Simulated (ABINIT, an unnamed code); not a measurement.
# Quasiparticle gap of KI (Fm-3m) in ABINIT, part 2 of 3

How does a plane-wave GW calculation on KI (Fm-3m) run from the first input to the gap?

ABINIT 10.8.3.22 (patched build); PBE and many-body steps on it, plane waves. Known limits of the many-body steps: not at the basis limit; no spin-orbit coupling; coarse k mesh.

So far. Step 2 (Ground state): The gap is direct, at Γ.

## 3. Bands along the symmetry lines

Level of this step: DFT, PBE, plane waves, norm-conserving pseudopotentials (ABINIT).

Levels along a band path, at the cheap level, show where the edges lie and whether the meshes to come will hold them.

Contents of run.abi:

```
acell 3*1.0 Angstrom
rprim 
  0.000000000000 3.532775000000 3.532775000000
  3.532775000000 0.000000000000 3.532775000000
  3.532775000000 3.532775000000 -0.000000000000
ntypat 2
znucl 19 53
natom 2
typat 1 2
xred 
  0.000000000000 0.000000000000 0.000000000000
  0.500000000000 0.500000000000 0.500000000000
pp_dirpath "pseudos"
pseudos "K.upf, I.upf"
ecut 33
iscf -2
irdden 1
kptopt 0
nkpt 50
kpt 
  0.00000000 0.00000000 0.00000000
  0.06250000 0.00000000 0.06250000
  0.12500000 0.00000000 0.12500000
  0.18750000 0.00000000 0.18750000
  0.25000000 0.00000000 0.25000000
  0.31250000 0.00000000 0.31250000
  0.37500000 0.00000000 0.37500000
  0.43750000 0.00000000 0.43750000
  0.50000000 0.00000000 0.50000000
  0.51562500 0.03125000 0.51562500
  0.53125000 0.06250000 0.53125000
  0.54687500 0.09375000 0.54687500
  0.56250000 0.12500000 0.56250000
  0.57812500 0.15625000 0.57812500
  0.59375000 0.18750000 0.59375000
  0.60937500 0.21875000 0.60937500
  0.62500000 0.25000000 0.62500000
  0.37500000 0.37500000 0.75000000
  0.32812500 0.32812500 0.65625000
  0.28125000 0.28125000 0.56250000
  0.23437500 0.23437500 0.46875000
  0.18750000 0.18750000 0.37500000
  0.14062500 0.14062500 0.28125000
  0.09375000 0.09375000 0.18750000
  0.04687500 0.04687500 0.09375000
  0.00000000 0.00000000 0.00000000
  0.06250000 0.06250000 0.06250000
  0.12500000 0.12500000 0.12500000
  0.18750000 0.18750000 0.18750000
  0.25000000 0.25000000 0.25000000
  0.31250000 0.31250000 0.31250000
  0.37500000 0.37500000 0.37500000
  0.43750000 0.43750000 0.43750000
  0.50000000 0.50000000 0.50000000
  0.50000000 0.46875000 0.53125000
  0.50000000 0.43750000 0.56250000
  0.50000000 0.40625000 0.59375000
  0.50000000 0.37500000 0.62500000
  0.50000000 0.34375000 0.65625000
  0.50000000 0.31250000 0.68750000
  0.50000000 0.28125000 0.71875000
  0.50000000 0.25000000 0.75000000
  0.50000000 0.21875000 0.71875000
  0.50000000 0.18750000 0.68750000
  0.50000000 0.15625000 0.65625000
  0.50000000 0.12500000 0.62500000
  0.50000000 0.09375000 0.59375000
  0.50000000 0.06250000 0.56250000
  0.50000000 0.03125000 0.53125000
  0.50000000 0.00000000 0.50000000
istwfk *1
nband 15
nbdbuf 2
tolwfr 1e-08
nstep 40
prtwf 0
prtvol 0
indata_prefix "in"
outdata_prefix "out"
tmpdata_prefix "tmp"
```

On the command line:

```sh
abinit run.abi > log
```

Numbers of over 12 decimals in the logs are rounded to 6 here.

What it wrote:

```text
.Version 10.8.3.22 of ABINIT. v10.8.2 released Aug 2026.

 Symmetries : space group Fm -3 m (#225); Bravais cF (face-center cubic)
[... echo of the input left out ...]
== DATASET  1 ==================================================================
-   mpi_nproc: 1, omp_nthreads: -1 (-1 if OMP is not activated)

--- !DatasetInfo
iteration_state: {dtset: 1, }
dimensions: {natom: 2, nkpt: 50, mband: 15, nsppol: 1, nspinor: 1, nspden: 1, mpw: 5434, }
cutoff_energies: {ecut:  33.0, pawecutdg:  -1.0, }
electrons: {nelect:   1.60000000E+01, charge:   0.00000000E+00, occopt:   1.00000000E+00, tsmear:   1.00000000E-02, }

 Real(R)+Recip(G) space primitive vectors, cartesian coordinates (Bohr,Bohr^-1):
 R(1)=  0.0000000  6.6759772  6.6759772  G(1)= -0.0748954  0.0748954  0.0748954
 R(2)=  6.6759772  0.0000000  6.6759772  G(2)=  0.0748954 -0.0748954  0.0748954
 R(3)=  6.6759772  6.6759772  0.0000000  G(3)=  0.0748954  0.0748954 -0.0748954
 Unit cell volume ucvol=  5.9507887E+02 bohr^3
 Angles (23,13,12)=  6.00000000E+01  6.00000000E+01  6.00000000E+01 degrees

 getcut: wavevector=  0.0000  0.0000  0.0000  ngfft=  50  50  50
         ecut(hartree)=     33.000   => boxcut(ratio)=   2.04876

--- Pseudopotential description ------------------------------------------------
- K Generated using ONCVPSP code by D. R. Hamann
- 19.00000   9.00000  171031                  znucl, zion, pspdat
12 -101130 2 -1 2222                          pspcod,pspxc,lmax,lloc,mmax
     nproj     2     2     2
  pspatm : epsatm=    8.42413758
         --- l  ekb(1:nproj) -->
             0   10.871123    0.806704
             1    4.379001    0.553647
             2   -3.405842   -1.029115
 pspatm: atomic psp has been read  and splines computed

- I Generated using ONCVPSP code by D. R. Hamann
- 53.00000   7.00000  171031                  znucl, zion, pspdat
12 -101130 2 -1 1196                          pspcod,pspxc,lmax,lloc,mmax
     nproj     2     2     2
  pspatm : epsatm=   19.17056757
         --- l  ekb(1:nproj) -->
[...]
pspatm: atomic psp has been read  and splines computed

--------------------------------------------------------------------------------

================================================================================
 prteigrs : about to open file out_EIG
 Non-SCF case, kpt    1 (  0.00000  0.00000  0.00000), residuals and eigenvalues=
  5.37E-09  2.67E-09  4.64E-09  9.40E-09  4.74E-09  2.52E-09  6.27E-09  7.47E-09
  8.38E-09  9.04E-09  8.83E-09  4.72E-09  9.54E-09  7.63E-09  6.78E-09
 -1.0430E+00 -4.3616E-01 -4.3616E-01 -4.3616E-01 -3.8166E-01  4.3563E-03
  4.3563E-03  4.3563E-03  1.4997E-01  2.4342E-01  2.4342E-01  2.4342E-01
[...]
Non-SCF case, kpt    2 (  0.06250  0.00000  0.06250), residuals and eigenvalues=
  5.86E-09  5.62E-09  3.55E-09  7.76E-09  2.58E-09  5.97E-09  4.57E-09  7.00E-09
[...]
4.90E-09  4.19E-09  4.83E-09  7.10E-09  5.33E-09  9.61E-09  6.21E-09  4.97E-09
  8.77E-09  9.27E-09  2.45E-09  5.00E-09  8.16E-09  8.00E-09  2.97E-07
[...]
Non-SCF case, kpt   49 (  0.50000  0.03125  0.53125), residuals and eigenvalues=
[...]
Non-SCF case, kpt   50 (  0.50000  0.00000  0.50000), residuals and eigenvalues=
[...]
-1.0429E+00 -4.3783E-01 -4.3684E-01 -4.3684E-01 -3.7641E-01 -3.2245E-02
 -9.0923E-03 -9.0923E-03  1.8588E-01  2.1643E-01  3.0214E-01  3.2412E-01
[...]
--- !ResultsGS
iteration_state: {dtset: 1, }
comment   : Summary of ground state results
lattice_vectors:
- [  0.0000000,   6.6759772,   6.6759772, ]
- [  6.6759772,   0.0000000,   6.6759772, ]
- [  6.6759772,   6.6759772,  -0.0000000, ]
lattice_lengths: [   9.44126,    9.44126,    9.44126, ]
lattice_angles: [ 60.000,  60.000,  60.000, ] # degrees, (23, 13, 12)
lattice_volume:   5.9507887E+02
convergence: {deltae:  0.000E+00, res2:  0.000E+00, residm:  9.989E-09, diffor:  0.000E+00, }
etotal    :  -4.31025253E+01
entropy   :   0.00000000E+00
fermie    :   4.35632526E-03
cartesian_stress_tensor: null
pressure_GPa: null
xred      :
- [  0.0000E+00,   0.0000E+00,   0.0000E+00,  K]
- [  5.0000E-01,   5.0000E-01,   5.0000E-01,  I]
cartesian_forces: null
force_length_stats: {min: null, max: null, mean: null, }

 Integrated electronic density in atomic spheres:
 ------------------------------------------------
 Atom  Sphere_radius  Integrated_density
[...]
================================================================================

 ----iterations are completed or convergence reached----

 Mean square residual over all n,k,spin=   64.626E-10; max=  99.885E-10
 reduced coordinates (array xred) for    2 atoms
       0.000000000000      0.000000000000      0.000000000000
       0.500000000000      0.500000000000      0.500000000000

 cartesian coordinates (angstrom) at end:
    1      0.000000     0.000000     0.000000
    2      3.532775     3.532775     3.532775
 length scales=  1.889726125908  1.889726125908  1.889726125908 bohr
              =  1.000000000000  1.000000000000  1.000000000000 angstroms
 prteigrs : about to open file out_EIG
 Eigenvalues (hartree) for nkpt=  50  k points:
 kpt#   1, nband= 15, wtk=  1.00000, kpt=  0.0000  0.0000  0.0000 (reduced coord)
[...]
kpt#   2, nband= 15, wtk=  1.00000, kpt=  0.0625  0.0000  0.0625 (reduced coord)
[...]
kpt#   3, nband= 15, wtk=  1.00000, kpt=  0.1250  0.0000  0.1250 (reduced coord)
[...]
kpt#  49, nband= 15, wtk=  1.00000, kpt=  0.5000  0.0313  0.5313 (reduced coord)
  -1.04290   -0.43782   -0.43688   -0.43685   -0.37633   -0.03208   -0.00944   -0.00939
   0.18689    0.21750    0.30266    0.32353    0.32502    0.35623    0.35769
 kpt#  50, nband= 15, wtk=  1.00000, kpt=  0.5000  0.0000  0.5000 (reduced coord)
  -1.04290   -0.43783   -0.43684   -0.43684   -0.37641   -0.03225   -0.00909   -0.00909
   0.18588    0.21643    0.30214    0.32412    0.32811    0.35619    0.35619

== END DATASET(S) ==============================================================
================================================================================

 -outvars: echo values of variables after computation  --------
            nband          15
             nkpt          50
          spgroup         225
 [... the other variables as echoed above ...]

 Calculation completed.
```

Numbers from this step:

| Quantity | Value |
| --- | --- |
| gap | 3.962 eV |
| k of the valence top | 0, 0, 0 |
| k of the conduction bottom | 0, 0, 0 |
| least direct gap | 3.962 eV |

The gap is 3.962 eV, as in the run before at this level.

The electronic bands at the labelled points (eV, zero at the top of the highest filled band; v1 is the highest filled band, c1 the lowest empty one):

```csv
point,v4,v3,v2,v1,c1,c2,c3,c4
Γ,-10.50,0.00,0.00,0.00,3.96,6.51,6.51,6.51
halfway,-10.37,-0.78,-0.21,-0.21,5.29,5.53,7.61,7.90
X,-10.36,-1.00,-0.37,-0.37,4.94,5.77,8.10,8.70
halfway,-10.34,-0.96,-0.49,-0.37,5.14,6.01,8.21,8.34
U,-10.31,-0.85,-0.75,-0.38,5.62,6.64,7.63,8.28
jump to K,-10.31,-0.85,-0.75,-0.38,5.62,6.64,7.63,8.28
halfway,-10.33,-0.87,-0.30,-0.24,5.54,6.29,7.21,7.41
Γ,-10.50,0.00,0.00,0.00,3.96,6.51,6.51,6.51
halfway,-10.36,-0.76,-0.18,-0.18,5.06,6.58,7.12,7.12
L,-10.23,-1.32,-0.34,-0.34,5.52,7.72,8.16,8.16
halfway,-10.26,-1.10,-0.54,-0.39,6.04,6.86,7.39,8.28
W,-10.30,-0.73,-0.73,-0.60,6.47,6.47,6.64,8.19
halfway,-10.33,-0.92,-0.49,-0.48,5.36,6.17,7.89,8.32
X,-10.36,-1.00,-0.37,-0.37,4.94,5.77,8.10,8.70
```

The electronic bands as a text plot (rows in eV, shown from -8.0 to 7.2 only):

```
    6.9 |++++             ++++  ++++++++ ++++++      ++++++++
    6.3 |++++          +++ ++++++++++++++++++         +++++++++
    5.6 |    ++++++++++  ++     +              +++++++      ++ ++
    5.0 |    ++++++++++++        ++        ++++               +++
    4.4 | +++                      +++  +++
    3.7 |+                            ++
    3.1 |
    2.5 |
    1.8 |
    1.2 |
    0.6 |
   -0.1 |*********************************************          *
   -0.7 |    **********************        ****     *************
   -1.3 |                   **                 ********
   -2.0 |
   -2.6 |
   -3.2 |
   -3.9 |
   -4.5 |
   -5.1 |
   -5.8 |
   -6.4 |
   -7.0 |
   -7.7 |
         Γ           X  U|K            Γ         L        W     X
```

## 4. Empty states on the mesh, 2×2×2 mesh, 55 bands

The sums over transitions need many empty states on a uniform mesh; this step solves for them.

Contents of run.abi:

```
acell 3*1.0 Angstrom
rprim 
  0.000000000000 3.532775000000 3.532775000000
  3.532775000000 0.000000000000 3.532775000000
  3.532775000000 3.532775000000 -0.000000000000
ntypat 2
znucl 19 53
natom 2
typat 1 2
xred 
  0.000000000000 0.000000000000 0.000000000000
  0.500000000000 0.500000000000 0.500000000000
pp_dirpath "pseudos"
pseudos "K.upf, I.upf"
ecut 33
ngkpt 2 2 2
nshiftk 1
shiftk 0 0 0
kptopt 1
chksymbreak 0
iscf -2
irdden 1
istwfk *1
nband 55
nbdbuf 4
tolwfr 1e-09
nstep 60
prtvol 0
indata_prefix "in"
outdata_prefix "out"
tmpdata_prefix "tmp"
```

On the command line:

```sh
abinit run.abi > log
```

What it wrote:

```text
.Version 10.8.3.22 of ABINIT. v10.8.2 released Aug 2026.

 Symmetries : space group Fm -3 m (#225); Bravais cF (face-center cubic)
[... echo of the input left out ...]
== DATASET  1 ==================================================================
-   mpi_nproc: 1, omp_nthreads: -1 (-1 if OMP is not activated)

--- !DatasetInfo
iteration_state: {dtset: 1, }
dimensions: {natom: 2, nkpt: 3, mband: 55, nsppol: 1, nspinor: 1, nspden: 1, mpw: 5434, }
cutoff_energies: {ecut:  33.0, pawecutdg:  -1.0, }
electrons: {nelect:   1.60000000E+01, charge:   0.00000000E+00, occopt:   1.00000000E+00, tsmear:   1.00000000E-02, }

 Real(R)+Recip(G) space primitive vectors, cartesian coordinates (Bohr,Bohr^-1):
 R(1)=  0.0000000  6.6759772  6.6759772  G(1)= -0.0748954  0.0748954  0.0748954
 R(2)=  6.6759772  0.0000000  6.6759772  G(2)=  0.0748954 -0.0748954  0.0748954
 R(3)=  6.6759772  6.6759772  0.0000000  G(3)=  0.0748954  0.0748954 -0.0748954
 Unit cell volume ucvol=  5.9507887E+02 bohr^3
 Angles (23,13,12)=  6.00000000E+01  6.00000000E+01  6.00000000E+01 degrees

 getcut: wavevector=  0.0000  0.0000  0.0000  ngfft=  50  50  50
         ecut(hartree)=     33.000   => boxcut(ratio)=   2.04876

--- Pseudopotential description ------------------------------------------------
- K Generated using ONCVPSP code by D. R. Hamann
- 19.00000   9.00000  171031                  znucl, zion, pspdat
12 -101130 2 -1 2222                          pspcod,pspxc,lmax,lloc,mmax
     nproj     2     2     2
  pspatm : epsatm=    8.42413758
         --- l  ekb(1:nproj) -->
             0   10.871123    0.806704
             1    4.379001    0.553647
             2   -3.405842   -1.029115
 pspatm: atomic psp has been read  and splines computed

- I Generated using ONCVPSP code by D. R. Hamann
- 53.00000   7.00000  171031                  znucl, zion, pspdat
12 -101130 2 -1 1196                          pspcod,pspxc,lmax,lloc,mmax
     nproj     2     2     2
  pspatm : epsatm=   19.17056757
         --- l  ekb(1:nproj) -->
[...]
pspatm: atomic psp has been read  and splines computed

--------------------------------------------------------------------------------

================================================================================
 prteigrs : about to open file out_EIG
 Non-SCF case, kpt    1 (  0.00000  0.00000  0.00000), residuals and eigenvalues=
  5.58E-10  3.99E-10  6.48E-10  9.36E-10  1.65E-10  2.50E-10  6.78E-10  8.50E-10
  7.37E-10  2.37E-10  3.65E-10  7.88E-10  1.27E-10  7.79E-10  5.66E-10  2.82E-10
  3.22E-10  4.29E-10  1.61E-10  3.51E-10  6.57E-10  2.47E-10  4.42E-10  5.71E-10
[...]
9.68E-10  9.52E-10  6.48E-10  4.29E-08  1.65E-08  2.40E-05  1.70E-04
 -1.0430E+00 -4.3616E-01 -4.3616E-01 -4.3616E-01 -3.8166E-01  4.3563E-03
  4.3563E-03  4.3563E-03  1.4997E-01  2.4342E-01  2.4342E-01  2.4342E-01
  2.6985E-01  2.6985E-01  3.6592E-01  4.7509E-01  4.7509E-01  4.7509E-01
[...]
1.0685E+00  1.1339E+00  1.1339E+00  1.1339E+00  1.1409E+00  1.1409E+00
  1.1409E+00  1.1743E+00  1.1743E+00  1.1743E+00  1.1756E+00  1.2004E+00
  1.2012E+00
 prteigrs : prtvol=0 or 1, do not print more k-points.

--- !ResultsGS
iteration_state: {dtset: 1, }
comment   : Summary of ground state results
lattice_vectors:
- [  0.0000000,   6.6759772,   6.6759772, ]
- [  6.6759772,   0.0000000,   6.6759772, ]
- [  6.6759772,   6.6759772,  -0.0000000, ]
lattice_lengths: [   9.44126,    9.44126,    9.44126, ]
lattice_angles: [ 60.000,  60.000,  60.000, ] # degrees, (23, 13, 12)
lattice_volume:   5.9507887E+02
convergence: {deltae:  0.000E+00, res2:  0.000E+00, residm:  9.921E-10, diffor:  0.000E+00, }
etotal    :  -4.31025253E+01
entropy   :   0.00000000E+00
fermie    :   4.35632526E-03
cartesian_stress_tensor: null
pressure_GPa: null
xred      :
- [  0.0000E+00,   0.0000E+00,   0.0000E+00,  K]
- [  5.0000E-01,   5.0000E-01,   5.0000E-01,  I]
cartesian_forces: null
force_length_stats: {min: null, max: null, mean: null, }

 Integrated electronic density in atomic spheres:
 ------------------------------------------------
 Atom  Sphere_radius  Integrated_density
[...]
================================================================================

 ----iterations are completed or convergence reached----

 Mean square residual over all n,k,spin=   51.506E-11; max=  99.206E-11
 reduced coordinates (array xred) for    2 atoms
       0.000000000000      0.000000000000      0.000000000000
       0.500000000000      0.500000000000      0.500000000000

 cartesian coordinates (angstrom) at end:
    1      0.000000     0.000000     0.000000
    2      3.532775     3.532775     3.532775
 length scales=  1.889726125908  1.889726125908  1.889726125908 bohr
              =  1.000000000000  1.000000000000  1.000000000000 angstroms
 prteigrs : about to open file out_EIG
 Eigenvalues (hartree) for nkpt=   3  k points:
 kpt#   1, nband= 55, wtk=  0.12500, kpt=  0.0000  0.0000  0.0000 (reduced coord)
[...]
0.83167    0.83167    0.83167    0.93888    1.01370    1.01370    1.01370    1.05617
   1.06846    1.06846    1.06846    1.13393    1.13393    1.13393    1.14093    1.14093
   1.14093    1.17430    1.17430    1.17430    1.17557    1.20044    1.20124
 prteigrs : prtvol=0 or 1, do not print more k-points.

== END DATASET(S) ==============================================================
================================================================================

 -outvars: echo values of variables after computation  --------
            nband          55
             nkpt           3
          spgroup         225
 [... the other variables as echoed above ...]

 Calculation completed.
```

Numbers from this step:

```
gap                                                           : 3.962 eV
k of the valence top                                          : 0, 0, 0
k of the conduction bottom                                    : 0, 0, 0
least direct gap                                              : 3.962 eV
k points computed                                             : 3
lowest point of the top converged band, above the valence top : 31.84 eV
```

On this mesh the gap is 3.962 eV.

## 5. Screening, 2×2×2 mesh, 51 bands, screening to 98 eV

The RPA dielectric matrix is built and inverted for each q.

This step: RPA screening on PBE, plane waves, norm-conserving pseudopotentials.

Changes to run.abi since step 4:

```diff
@@ -20,10 +20,11 @@
 chksymbreak 0
-iscf -2
-irdden 1
 istwfk *1
-nband 55
-nbdbuf 4
-tolwfr 1e-09
-nstep 60
-prtvol 0
+occopt 1
+irdwfk 1
+optdriver 3
+nband 51
+ecuteps 3.6
+inclvkb 2
+awtr 1
+symchi 1
 indata_prefix "in"
```

On the command line:

```sh
abinit run.abi > log
```

What it wrote:

```text
.Version 10.8.3.22 of ABINIT. v10.8.2 released Aug 2026.

 Symmetries : space group Fm -3 m (#225); Bravais cF (face-center cubic)
[... echo of the input left out ...]
== DATASET  1 ==================================================================
-   mpi_nproc: 1, omp_nthreads: -1 (-1 if OMP is not activated)

--- !DatasetInfo
iteration_state: {dtset: 1, }
dimensions: {natom: 2, nkpt: 3, mband: 51, nsppol: 1, nspinor: 1, nspden: 1, mpw: 5434, }
cutoff_energies: {ecut:  33.0, pawecutdg:  -1.0, }
electrons: {nelect:   1.60000000E+01, charge:   0.00000000E+00, occopt:   1.00000000E+00, tsmear:   1.00000000E-02, }

 SCREENING: Calculation of the susceptibility and dielectric matrices

 Based on a program developped by R.W. Godby, V. Olevano, G. Onida, and L. Reining.
 Incorporated in ABINIT by V. Olevano, G.-M. Rignanese, and M. Torrent.
.Using double precision arithmetic ; gwpc =  8

[... cell and pseudopotentials left out ...]
--------------------------------------------------------------------------------

 ==== K-mesh for the wavefunctions ====
 Number of points in the irreducible wedge :     3
[... list of points left out ...]
 Together with 48 symmetry operations and time-reversal symmetry
 yields     8 points in the full Brillouin Zone.

 ==== Q-mesh for the screening function ====
 Number of points in the irreducible wedge :     3
[... list of points left out ...]
 Together with 48 symmetry operations and time-reversal symmetry
 yields     8 points in the full Brillouin Zone.

 setmesh: FFT mesh size selected  =    36x   36x   36
          total number of points  =        46656

 vcoul_init : cutoff-mode = AUXILIARY_FUNCTION
 q-points for optical limit:   1
     1)      0.000010    0.000020    0.000030

- screening: taking advantage of time-reversal symmetry
- Maximum band index for partially occupied states nbvw = 8
- Remaining bands to be divided among processors   nbcw = 43
- Number of bands treated by each node ~43

 Number of electrons calculated from density =   16.0000; Expected =   16.0000
 average of density, n =  0.026887
 r_s =    2.0707
 omega_plasma =   15.8172 [eV]

 calculating chi0 at frequencies [eV] :
  1    0.000000E+00    0.000000E+00
  2    0.000000E+00    1.581715E+01

--------------------------------------------------------------------------------
  q-point number  1        q = ( 0.000000, 0.000000, 0.000000) [r.l.u.]
--------------------------------------------------------------------------------
[... chi0 elements left out ...]
 For q-point:  0.000010 0.000020 0.000030
  dielectric constant =   3.1980
  dielectric constant without local fields =   3.9037

  Average fulfillment of the sum rule on Im[epsilon] for q-point    1 :     61.56  [%]
[... wings left out ...]
  q-point number  2        q = ( 0.500000, 0.000000, 0.000000) [r.l.u.]
--------------------------------------------------------------------------------
[... chi0 elements left out ...]
  Average fulfillment of the sum rule on Im[epsilon] for q-point    2 :     72.08  [%]

 [... 1 further q-points ...]
```

Numbers from this step:

- ε∞ with local fields, on this mesh, along the program's q direction: 3.198
- the same without local fields: 3.904
- plasma frequency: 15.82 eV
- plane waves in the screening matrix: 181

Local fields lower ε∞ by 18 %. On a Γ-centred mesh this coarse the value itself is usually too large, while a short band sum pulls it down.

(Part 2 of 3 ends here.)

[Paths, hosts, dates, memory and timing lines, banners, echoed tables and standing remarks are left out of the program output.]

[Logs are printed without paths, hosts, clocks, repeated set-up lines and the standing remarks that a program may print on its own settings, such as how far it seeks lower states.]

[Runs of the session that timed out or met a known fault of the program may be left out.]

[Hosts, paths, dates, database ids (printed as entryN), source tags and the programs' standing remarks are cut or masked in the printed files.]

[G0W0 gaps are taken among the corrected bands and points alone; a level outside them can change the order at an edge.]

[Where the unnamed code stands beside ABINIT at settings called matched, ABINIT's density can come from a denser mesh and the files from another edition; pairs whose starting gaps differed by over 0.03 eV were left out, so agreement reads better than it is.]
